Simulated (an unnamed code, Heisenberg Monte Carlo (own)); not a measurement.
**ZnCrF6: the spin model worked by hand**

Given the computed couplings of ZnCrF6, work out by hand what they imply, and check the program's own numbers.

Method: PBEsol with U = 3.5 eV on Cr d; plane-wave spin-polarised DFT, collinear, default PAW files, exchange couplings from one run's states, in the unnamed code.

In doubt: couplings from runs with rigid moments are approximate, which bears on exchange couplings and what follows from them.

## 1. Starting point

It takes space group R-3 (No. 148, trigonal). The conventional cell has a = 4.928 Å, b = 4.928 Å, c = 13.377 Å, α = 90.00°, β = 90.00°, γ = 120.00°. Nearest to Zn lie 6 F at 2.02 Å. Nearest to Cr lie 6 F at 1.83 Å. F has 1 Cr at 1.83 Å and 1 Zn at 2.02 Å nearest. Farther neighbours and most contacts between anions are not listed.

As a file:

```cif
data_structure
_symmetry_space_group_name_H-M 'R-3:H'
_symmetry_Int_Tables_number 148
_cell_length_a 4.9275
_cell_length_b 4.9275
_cell_length_c 13.3774
_cell_angle_alpha 90.000
_cell_angle_beta 90.000
_cell_angle_gamma 120.000
_cell_volume 281.29
loop_
_atom_site_label
_atom_site_type_symbol
_atom_site_symmetry_multiplicity
_atom_site_Wyckoff_symbol
_atom_site_fract_x
_atom_site_fract_y
_atom_site_fract_z
_atom_site_occupancy
Zn1 Zn 3 a 0.00000 0.00000 0.00000 1
Cr1 Cr 3 b 0.33333 0.66667 0.16667 1
F1 F 18 f 0.31123 0.95758 0.08711 1
```

## 2. Given

The input, input.yaml:

```yaml
crystal:
  lattice:
    - [2.4637527844, 1.4224483333, 4.4591362984]
    - [-2.4637527844, 1.4224483333, 4.4591362984]
    - [0.0, -2.8448966666, 4.4591362984]
  atoms:
    - { symbol: Zn, position: [0.0, 0.0, 0.0] }
    - { symbol: Cr, position: [0.5, 0.5, 0.5], spin: 1.7 }
    - { symbol: F, position: [0.87047009, 0.26654589, 0.6016679] }
    - { symbol: F, position: [0.6016679, 0.87047009, 0.26654589] }
    - { symbol: F, position: [0.26654589, 0.6016679, 0.87047009] }
    - { symbol: F, position: [0.73345411, 0.3983321, 0.12952991] }
    - { symbol: F, position: [0.3983321, 0.12952991, 0.73345411] }
    - { symbol: F, position: [0.12952991, 0.73345411, 0.3983321] }
magnetization:
  spin_polarized: true
kpoints:
  mp_grid: { grid: [8, 8, 8] }
  band_path:
    path:
      - [0.0, 0.0, 0.0]
      - [-0.5, -0.5, -0.5]
      - [-0.5, -0.2345057933, -0.7654942067]
      - [-0.2345057933, 0.2345057933, -0.5]
      - [0.0, 0.0, -0.5]
      - [0.0, 0.0, 0.0]
      - [0.0, 0.3672528966, -0.3672528966]
    npoints: 11
hamiltonian:
  xc: pbesol
  hubbard:
    sites: [{ species: Cr, l: d, u_eff: 3.5, starting_ns: occupation_matrices }]
    projectors: ortho-atomic
scf:
  occupations: { method: fermi_dirac, width: 0.1 }
  lower_state_search: "off"
output:
  write_bands: true
  eigenstates:
    nscf_kmesh: { grid: [8, 8, 8] }
    top_band: c68
    exchange_couplings: { magnetic: [{ species: Cr }] }
checkpoint:
  read: ground.run
```

Started as:

```console
> dft run input.yaml --threads 4 --pin off --max-ram 8192MiB --backend cpu --events-out ev --progress --plain --runs-dir out
```

Numbers of over 12 decimals in the logs are rounded to 6 here.

What it wrote:

```text
[...]
k-point 0 ↑: bands = [... 30 lower, 1.4494, 1.7081, 1.7081, 2.9050, 2.9050, 4.0042, 6.9317, 6.9317, ... 5 higher]
  k-point 1 ↑: bands = [... 30 lower, 1.4557, 1.7428, 1.8127, 2.8672, 2.8889, 4.0205, 6.8828, 6.8993, ... 5 higher]
  k-point 2 ↑: bands = [... 30 lower, 1.4787, 1.8188, 1.9509, 2.7503, 2.8476, 4.0567, 6.7564, 6.8247, ... 5 higher]
  k-point 89 ↓: bands = [... 30 lower, 1.4741, 2.1016, 2.1016, 5.6433, 6.9274, 6.9274, 7.8763, 7.8763, ... 5 higher]
Occupation matrices written to <dir>
[key lines of the parts left out:]
SCF converged after 14 iterations
Magnetization: 2.0000 μB (35.0000 up, 33.0000 down)
Free energy (F): -11432.306780 eV
Fermi energy:    3.502598 eV
```

Run time: 4.5 min. Hardware: 4 threads of Intel Xeon Platinum 8559C (Emerald Rapids), shared host; peak memory 2.3 GiB; 18 min of CPU time.

This run about the ferromagnetic state, at constrained moments, gave the couplings below. The convention is E = −Σ J_ij e_i·e_j over ordered pairs of unit vectors, so every pair counts twice and J > 0 favours parallel moments. The Cr atoms that carry the moments see the same couplings, so one of them stands for all; s is +1 for neighbours whose moment is parallel in this state and −1 for opposed ones.

```
distance (Å)  neighbours z   s  J (meV)
        4.93             6  +1   0.0579
        5.29             6  +1    0.183
```

Shells beyond 5.29 Å are left out: from this cut on the running sum stays, over the next shells, within 2.5 % of the sum out to 11.2 Å, so closeness to the program's value is partly built in; the exercise shows the formula.

## 3. Mean-field temperature

Replace the neighbours of one spin by their thermal mean, ⟨e_j⟩ = s_j m ẑ. Since each pair enters the energy twice, the spin feels E = −h e_z with h = 2 J₀ m and J₀ = Σ z s J. A classical unit vector in this field has m = L(h/k_BT), and the Langevin function starts as L(x) ≈ x/3. A solution with m ≠ 0 first appears where 2 J₀/(3 k_BT) = 1.

| distance (Å) | z × s × J | term (meV) | running J₀ (meV) | 2 J₀/3k_B (K) |
| --- | --- | --- | --- | --- |
| 4.93 | 6 × (+1) × (0.0579) | 0.347 | 0.347 | 2.69 |
| 5.29 | 6 × (+1) × (0.183) | 1.10 | 1.45 | 11.2 |

With k_B = 0.08617 meV/K: T = 2 × 1.445 / (3 × 0.08617) = 11.2 K. The program, summing all shells, gives 11.2 K.

## 4. A magnon energy

A small precession e_i ∝ exp(iq·R_i) about the ferromagnet obeys ħω(q) = (2g/μ)[J(0) − J(q)], without damping, with g = 2, μ = 2.002 the moment in Bohr magnetons that a rotation carries, and J(q) = Σ J cos(q·R). At the point T, q = (-0.500, -0.500, -0.500) in fractions of the reciprocal vectors:

| distance (Å) | z | Σ cos(q·R) | (z − Σ cos) × J (meV) |
| --- | --- | --- | --- |
| 4.93 | 6 | 6.00 | 0 |
| 5.29 | 6 | -6.00 | 2.20 |

The sum is 2.20 meV, so ħω = 4 × 2.196 / 2.002 = 4.39 meV. The program's branch has 4.38 meV there.

## 5. Long waves

For small q, 1 − cos(q·R) ≈ (q·R)²/2, and the mean over directions gives q²R²/6. So ħω = D q² with D = (4/μ) Σ z J R²/6 = 13.0 meV Å² from the listed shells; the program's fit gives 13.1 meV Å². The two agree.

## 6. A check against total energies

The energy of a collinear order is −Σ z s J a spin, with the signs s of that order. Summed by program over every pair out to 11.2 Å, against the free energies of self-consistent runs at a smearing of 0.1 eV (meV a magnetic atom, above «ferro +»; q in fractions of the reciprocal vectors of the smallest cell):

| typed order | from the couplings | self-consistent | largest moment (μB) |
| --- | --- | --- | --- |
| antiferro q=(0,0,1/2) +− | 1.19 | 1.17 | 1.66 |
| antiferro q=(0,1/2,1/2) +− | 1.94 | 1.88 | 1.66 |
| antiferro q=(1/2,1/2,1/2) +− | 2.19 | 2.15 | 1.66 |

## 7. Results

| Item | Value |
| --- | --- |
| J₀ from the table | 1.45 meV |
| mean-field temperature by hand | 11.2 K |
| mean-field temperature of the program | 11.2 K |
| magnon at T, by hand and by the program | 4.39 and 4.38 meV |
| spin-wave stiffness, by hand and by the program | 13.0 and 13.1 meV Å² |

In words: The table gives J₀ = 1.45 meV and a mean-field temperature of 11.2 K, 0.23 % from the program's value. Summed by distance, the neighbours at 5.29 Å support the order most, with 1.10 meV. The couplings miss the energies of the other orders by up to 3 %; leaving out the last 1 Å of pairs moves the sums by under 0.01 meV. Fluctuations lower the estimate: 8.09 K by Tyablikov, 8.21 K by Monte Carlo (own code), smoothed heat-capacity peak and 9.05 K by its susceptibility peak, against 11.2 K in mean field.

Caveats: In sibling runs with other settings (the kind of rotation and strain; 1 of 7 at rigid moments) the mean-field temperature, where this order stays the lowest by its couplings, runs from 10.6 to 11.7 K. This exercise is set only for crystals whose listed pairs give the program's mean-field value within 4 %, so that agreement is no test of the method. Temperatures are for classical spins of fixed length. The cell is a computed entry of a database, at its computed volume; whether it is the phase that this substance takes at low temperature was not checked, so the results belong to this structure alone. The program's own search for lower states was off in the run that this rests on.

[Logs and program files are shortened in this print: banners, set-up blocks, solver, clock and traceback lines can be left out without a mark of their own.]

[Logs are printed without paths, hosts, clocks, repeated set-up lines and the standing remarks that a program may print on its own settings, such as how far it seeks lower states.]

[Hosts, paths, dates, database ids (printed as entryN), source tags and the programs' standing remarks are cut or masked in the printed files.]

[Where a cell is said to come from a database of computed structures, the database is the Materials Project.]
